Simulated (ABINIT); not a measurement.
# KI (Cmcm): G0W0 with ABINIT, start to end

Aim: the G0W0 gap of KI (Cmcm) on LDA, step by step.

Method: LDA and many-body steps on it, plane waves, in ABINIT 10.8.3.

This is a report of a sequence of runs, with most program output left out.

### Step 1. Set-up

Symmetry: Cmcm, No. 63, orthorhombic system. Conventional cell: a = 5.025 Å, b = 8.510 Å, c = 8.677 Å, α = 90.00°, β = 90.00°, γ = 90.00°. Nearest to K lie 6 I at 3.59 to 3.62 Å. Nearest to I lie 6 K at 3.59 to 3.62 Å. Farther neighbours and most contacts between anions are not listed.

The cell and positions are those that the Materials Project relaxed with its own functionals (PBE, PBE+U or r2SCAN), kept fixed. This is not the form that KI usually takes at ambient conditions. Spin-orbit coupling is left out unless a step names it.

### Step 2. Ground state

This step: ABINIT 10.8.3; DFT, LDA, plane waves, norm-conserving pseudopotentials.

The ground-state density comes first.

run.abi

```
acell 3*1.0 Angstrom
rprim 
  2.512660000000 -4.255227000000 0.000000000000
  2.512660000000 4.255227000000 0.000000000000
  0.000000000000 0.000000000000 8.676589000000
ntypat 2
znucl 19 53
natom 4
typat 1 1 2 2
xred 
  0.500000000000 0.500000000000 0.500000000000
  0.500000000000 0.500000000000 0.000000000000
  0.840230000000 0.159770000000 0.250000000000
  0.159770000000 0.840230000000 0.750000000000
pp_dirpath "pseudos"
pseudos "K.upf, I.upf"
ecut 32
ngkpt 6 6 4
nshiftk 1
shiftk 0 0 0
kptopt 1
chksymbreak 0
nband 22
occopt 1
tolvrs 1e-10
nstep 60
prtwf 0
optforces 0
optstress 0
indata_prefix "in"
outdata_prefix "out"
tmpdata_prefix "tmp"
```

Started as:

```sh
$ OMP_NUM_THREADS=1 mpirun -n 4 abinit run.abi > log
```

It took 72 s on 4 MPI ranks of Arm Neoverse V2, shared host; peak memory 0.56 GiB.

Numbers from this step:

```
total energy               : -2342.3923 eV
gap                        : 3.387 eV
k of the valence top       : 0, 0, 0
k of the conduction bottom : 0, 0, 0
least direct gap           : 3.387 eV
```

The gap is direct, at Γ.

### Step 3. Empty states on the mesh, 3×3×1 mesh, 117 bands

The sums over transitions need many empty states on a uniform mesh; this step solves for them.

run.abi: that of step 2 with these lines changed.

```diff
@@ -17,3 +17,3 @@
 ecut 32
-ngkpt 6 6 4
+ngkpt 3 3 1
 nshiftk 1
@@ -22,9 +22,10 @@
 chksymbreak 0
-nband 22
-occopt 1
-tolvrs 1e-10
+iscf -2
+irdden 1
+istwfk *1
+nband 117
+nbdbuf 10
+tolwfr 1e-09
 nstep 60
-prtwf 0
-optforces 0
-optstress 0
+prtvol 0
 indata_prefix "in"
```

Elapsed: 37 s, on 4 MPI ranks; peak memory 0.46 GiB; 2.5 min of CPU time.

Numbers from this step:

```yaml
gap: 3.387 eV
k_of_the_valence_top: 0, 0, 0
k_of_the_conduction_bottom: 0, 0, 0
least_direct_gap: 3.387 eV
k_points_computed: 4
lowest_point_of_the_top_converged_band_above_the_valence_top: 32.39 eV
```

On this mesh the gap is 3.387 eV.

### Step 4. Screening, 3×3×1 mesh, 107 bands, screening to 98 eV

The RPA dielectric matrix is built and inverted for each q.

This step: RPA screening on LDA, plane waves, norm-conserving pseudopotentials.

run.abi: that of step 3 with these lines changed.

```diff
@@ -22,10 +22,11 @@
 chksymbreak 0
-iscf -2
-irdden 1
 istwfk *1
-nband 117
-nbdbuf 10
-tolwfr 1e-09
-nstep 60
-prtvol 0
+occopt 1
+irdwfk 1
+optdriver 3
+nband 107
+ecuteps 3.6
+inclvkb 2
+awtr 1
+symchi 1
 indata_prefix "in"
```

It took 19 s on 4 MPI ranks; peak memory 1 GiB; 74 s of CPU time.

Numbers from this step:

* ε∞ with local fields, on this mesh, along the program's q direction: 2.915
* the same without local fields: 3.550
* plasma frequency: 15.42 eV
* plane waves in the screening matrix: 393

Local fields lower ε∞ by 18 %. On a Γ-centred mesh this coarse the value itself is usually too large, while a short band sum pulls it down.

### Step 5. Self-energy, 3×3×1 mesh, 107 bands, screening to 98 eV

The self-energy is evaluated for the states that the input lists, and the levels follow from it, in one-shot runs by the linearised quasiparticle equation.

This step: G0W0 on LDA, plane waves, norm-conserving pseudopotentials.

run.abi: that of step 4 with these lines changed.

```diff
@@ -25,8 +25,15 @@
 irdwfk 1
-optdriver 3
+optdriver 4
 nband 107
+gwcalctyp 0
+ecutsigx 32
+symsigma 1
+nkptgw 1
+kptgw 
+  0.0000000000 0.0000000000 0.0000000000
+bdgw 
+  15 18
 ecuteps 3.6
-inclvkb 2
-awtr 1
-symchi 1
+irdscr 1
+ppmodel 1
 indata_prefix "in"
```

Elapsed: 5.7 s, on 4 MPI ranks; peak memory 0.84 GiB; 22 s of CPU time.

This step gave:

```yaml
g0w0_gap_on_the_points_computed: 5.502 eV
starting_gap_on_the_mesh: 3.387 eV
k_of_the_valence_top: 0, 0, 0
k_of_the_conduction_bottom: 0, 0, 0
z_at_the_valence_top: 0.807
z_at_the_conduction_bottom: 0.845
least_direct_g0w0_gap_on_the_computed_points: 5.502 eV
```

The gap on the mesh goes from 3.39 eV to 5.50 eV, a correction of +2.12 eV.

Limits: finite bands, cutoff and mesh; no spin-orbit coupling; coarse k mesh. v1 is the top filled band, c1 the lowest empty one. Levels before and after the correction, in eV, zero at the valence-band top of each column:

```tsv
	conduction bottom	valence top
Kohn-Sham	3.39	0.00
G0W0	5.50	0.00
```

```tsv
	level	energy (eV)
Kohn-Sham	Γ v2	-0.065
Kohn-Sham	Γ v1	0.000
Kohn-Sham	Γ c1	3.387
Kohn-Sham	Γ c2	5.177
G0W0	Γ v2	-0.068
G0W0	Γ v1	0.000
G0W0	Γ c1	5.502
G0W0	Γ c2	7.217
```

### Step 6. Where the time went

Times are wall times on 4 MPI ranks of Arm Neoverse V2, shared host, good to a factor of about two.

```tsv
step	time	share	memory (GiB)
ground state	72 s	54 %	0.56
empty states on the mesh	37 s	28 %	0.46
screening	19 s	14 %	1.0
self-energy	5.7 s	4 %	0.84
```

### Step 7. What came out

```
LDA gap              : 3.39 eV, direct
G0W0 gap on the mesh : 5.50 eV
GW settings          : 3×3×1 mesh, 107 bands, screening to 98 eV, Godby-Needs plasmon pole
known limits         : not at the basis limit; no spin-orbit coupling; coarse k mesh
```

**Reading.** G0W0 moves the gap on the mesh from 3.39 eV to 5.50 eV (+2.12 eV), with Z of 0.81 and 0.84 at the edges. Local fields lower the RPA ε∞ on this mesh from 3.55 to 2.92; a Γ-centred mesh this coarse tends to raise both, most where the direct gap is narrow, while a short band sum lowers them. Only 1 of the mesh's irreducible points was corrected, so a valley elsewhere could overtake. The dearest step here is «ground state». Bands and cutoff are finite, so the gap is not at the basis limit. The miss can reach some tenths of an eV and take either sign; the mesh is an error of its own. In the G0W0 run levels were corrected at 1 k point alone, so a gap called «on the mesh» is the least over those, and an edge elsewhere would be missed. The 3×3×1 mesh is coarse for this cell, which bears on the long-range parts of exchange and screening. The many-body steps are scalar-relativistic: spin-orbit coupling is not in them.

[Paths, hosts, dates, memory and timing lines, banners, echoed tables and standing remarks are left out of the program output.]

[Logs are printed without paths, hosts, clocks, repeated set-up lines and the standing remarks that a program may print on its own settings, such as how far it seeks lower states.]

[Runs of the session that timed out or met a known fault of the program may be left out.]

[Hosts, paths, dates, database ids (printed as entryN), source tags and the programs' standing remarks are cut or masked in the printed files.]

[G0W0 gaps are taken among the corrected bands and points alone; a level outside them can change the order at an edge.]

[Where the unnamed code stands beside ABINIT at settings called matched, ABINIT's density can come from a denser mesh and the files from another edition; pairs whose starting gaps differed by over 0.03 eV were left out, so agreement reads better than it is.]
